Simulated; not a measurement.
**A convergence test on LiTaO3 (R3c): k mesh of the density**

Aim: see how gap, energy and time of LiTaO3 (R3c) follow the k mesh of the density.

Program: an electronic-structure code. Level of theory: DFT, LDA, plane waves, PAW. Results are calculated unless marked as measured.

Report form: the programs' logs are mostly left out.

## 1. The structure

Symmetry: R3c, No. 161, trigonal system. The conventional cell has a = 5.154 Å, b = 5.154 Å, c = 13.783 Å, α = 90.00°, β = 90.00°, γ = 120.00°. Li has 6 O at 2.04 to 2.31 Å nearest. Nearest to Ta lie 6 O at 1.91 to 2.07 Å. O has 2 Ta at 1.91 to 2.07 Å and 2 Li at 2.04 to 2.31 Å nearest. Farther neighbours and most contacts between anions are not listed.

The cell and positions come from the Crystallography Open Database and are kept as given unless a step says otherwise. Spin-orbit coupling is left out unless a step names it. The default PAW set here is soft_2. Its files were made with PBE.

## 2. k mesh of the density: 2×2×2

Input file input.yaml:

```yaml
crystal:
  lattice:
    - [2.577, 1.4878316437, 4.5943333333]
    - [-2.577, 1.4878316437, 4.5943333333]
    - [0.0, -2.9756632874, 4.5943333333]
  atoms:
    - { symbol: Li, position: [0.2808, 0.2808, 0.2808] }
    - { symbol: Li, position: [0.7808, 0.7808, 0.7808] }
    - { symbol: Ta, position: [0.0009, 0.0009, 0.0009] }
    - { symbol: Ta, position: [0.5009, 0.5009, 0.5009] }
    - { symbol: O, position: [0.11927, 0.3637, 0.72643] }
    - { symbol: O, position: [0.72643, 0.11927, 0.3637] }
    - { symbol: O, position: [0.3637, 0.72643, 0.11927] }
    - { symbol: O, position: [0.22643, 0.8637, 0.61927] }
    - { symbol: O, position: [0.8637, 0.61927, 0.22643] }
    - { symbol: O, position: [0.61927, 0.22643, 0.8637] }
kpoints:
  mp_grid: { grid: [2, 2, 2] }
  band_path:
    path:
      - [0.0, 0.0, 0.0]
      - [-0.5, -0.5, -0.5]
      - [-0.5, -0.23658182, -0.76341818]
      - [-0.23658182, 0.23658182, -0.5]
      - [0.0, 0.0, -0.5]
      - [0.0, 0.36829091, -0.36829091]
      - [-0.36829091, 0.0, -0.63170909]
      - [-0.5, 0.0, -0.5]
      - [-0.15, -0.15, -0.15]
    npoints: 1
hamiltonian:
  xc: lda
scf:
  occupations: { method: fixed }
  n_extra_bands: 7
output:
  eigenvalues: true
```

Command:

```
dft run input.yaml --threads 3 --pin off --max-ram 92160MiB --backend cuda --events-out ev --progress --plain --runs-dir out --devices 1 --max-vram 13GiB
```

It took 6 s on 1 × NVIDIA H100 80GB HBM3 (shared by 6 runs) with 3 threads of AMD EPYC 7R13 (Zen 3), shared host; peak memory 0.91 GiB; 3.9 s of CPU time.

Numbers from this step:

- gap: 3.745 eV
- valence top at: k = (-0.150, -0.150, -0.150)
- conduction bottom at: Γ
- least direct gap: 3.766 eV

The gap is indirect, with the least direct gap 0.02 eV higher.

## 3. k mesh of the density: 4×4×4

input.yaml, as its differences from that of step 2:

```diff
@@ -17,3 +17,3 @@
 kpoints:
-  mp_grid: { grid: [2, 2, 2] }
+  mp_grid: { grid: [4, 4, 4] }
   band_path:
```

Run time: 9.3 s. Hardware: 1 × NVIDIA H100 80GB HBM3 (shared by 6 runs) with 3 threads; peak memory 0.92 GiB; 12 s of CPU time.

Numbers from this step:

```
gap                  : 3.774 eV
valence top at       : k = (-0.150, -0.150, -0.150)
conduction bottom at : Γ
least direct gap     : 3.795 eV
```

The gap is 3.774 eV, +0.029 eV from the run before at this level.

## 4. k mesh of the density: 6×6×6 (the default)

input.yaml, the sections that differ from step 3:

```yaml
kpoints:
  mp_grid: { grid: [6, 6, 6] }
  band_path:
    path:
      - [[0.0, 0.0, 0.0], [-0.5, -0.5, -0.5], [-0.5, -0.23658182, -0.76341818]]
      - [[-0.23658182, 0.23658182, -0.5], [0.0, 0.0, -0.5], [0.0, 0.0, 0.0], [0.0, 0.36829091, -0.36829091]]
      - [[-0.36829091, 0.0, -0.63170909], [-0.5, 0.0, -0.5], [0.0, 0.0, 0.0]]
    npoints: 10
scf:
  occupations: { method: fermi_dirac, width: 0.02 }
  n_extra_bands: 7
output:
  eigenvalues: true
  write_density: true
  write_potential: true
  elf: true
  volumetric_format: npy
# crystal, hamiltonian: as in step 3
```

Elapsed: 13 s, on 1 × NVIDIA H100 80GB HBM3 (shared by 6 runs) with 3 threads; peak memory 0.94 GiB; 11 s of CPU time.

This step gave:

| Item | Value |
| --- | --- |
| gap | 3.775 eV |
| valence top at | k = (-0.150, -0.150, -0.150) |
| conduction bottom at | Γ |
| least direct gap | 3.796 eV |

The gap is 3.775 eV, as in the run before at this level.

## 5. k mesh of the density: 8×8×8

input.yaml, the sections that differ from step 4:

```yaml
kpoints:
  mp_grid: { grid: [8, 8, 8] }
  band_path:
    path:
      - [0.0, 0.0, 0.0]
      - [-0.5, -0.5, -0.5]
      - [-0.5, -0.23658182, -0.76341818]
      - [-0.23658182, 0.23658182, -0.5]
      - [0.0, 0.0, -0.5]
      - [0.0, 0.36829091, -0.36829091]
      - [-0.36829091, 0.0, -0.63170909]
      - [-0.5, 0.0, -0.5]
      - [-0.15, -0.15, -0.15]
    npoints: 1
scf:
  occupations: { method: fixed }
  n_extra_bands: 7
output:
  eigenvalues: true
# crystal, hamiltonian: as in step 4
```

Elapsed: 16 s, on 1 × NVIDIA H100 80GB HBM3 (shared by 6 runs) with 3 threads; peak memory 0.92 GiB; 23 s of CPU time.

Numbers from this step:

| Property | Result |
| --- | --- |
| gap | 3.775 eV |
| valence top at | k = (-0.150, -0.150, -0.150) |
| conduction bottom at | Γ |
| least direct gap | 3.796 eV |

The gap is 3.775 eV, as in the run before at this level.

## 6. The series

Differences are against the last row; a negative gap means that bands overlap, and a run with a band path holds that path's time. Times are wall times on 1 × NVIDIA H100 80GB HBM3 (shared by 6 runs) with 3 threads of AMD EPYC 7R13 (Zen 3), shared host, good to a factor of about two.

| k mesh of the density | gap (eV) | direct gap (eV) | gap error (eV) | energy error (meV/atom) | irreducible k | time |
| --- | --- | --- | --- | --- | --- | --- |
| 2×2×2 | 3.745 | 3.766 | −0.029 | +9.7 | 4 | 6 s |
| 4×4×4 | 3.774 | 3.795 | −0.0003 | +0.0 | 13 | 9.3 s |
| 6×6×6 | 3.775 | 3.796 | +0.000 | +0.0 | 32 | 13 s |
| 8×8×8 | 3.775 | 3.796 | +0.000 | +0.0 | 65 | 16 s |

## 7. What came out

* 2×2×2: 3.745 eV
* 4×4×4: 3.774 eV
* 6×6×6: 3.775 eV
* 8×8×8: 3.775 eV

**Reading.** The gap holds to 0.02 eV from 4×4×4 on. At 2×2×2 the gap is off by −0.029 eV and the energy by +10 meV/atom. The gap is read over the mesh and added points near the edges, so meshes differ mainly through the density and, for a hybrid, the exchange operator.

[Paths, hosts, dates, memory and timing lines, banners, echoed tables and standing remarks are left out of the program output.]

[Logs are printed without paths, hosts, clocks, repeated set-up lines and the standing remarks that a program may print on its own settings, such as how far it seeks lower states.]

[Runs of the session that timed out or met a known fault of the program may be left out.]

[Cells called generated may have been cut or substituted from an entry of the Crystallography Open Database or the Materials Project.]

[Hosts, paths, dates, database ids (printed as entryN), source tags and the programs' standing remarks are cut or masked in the printed files.]
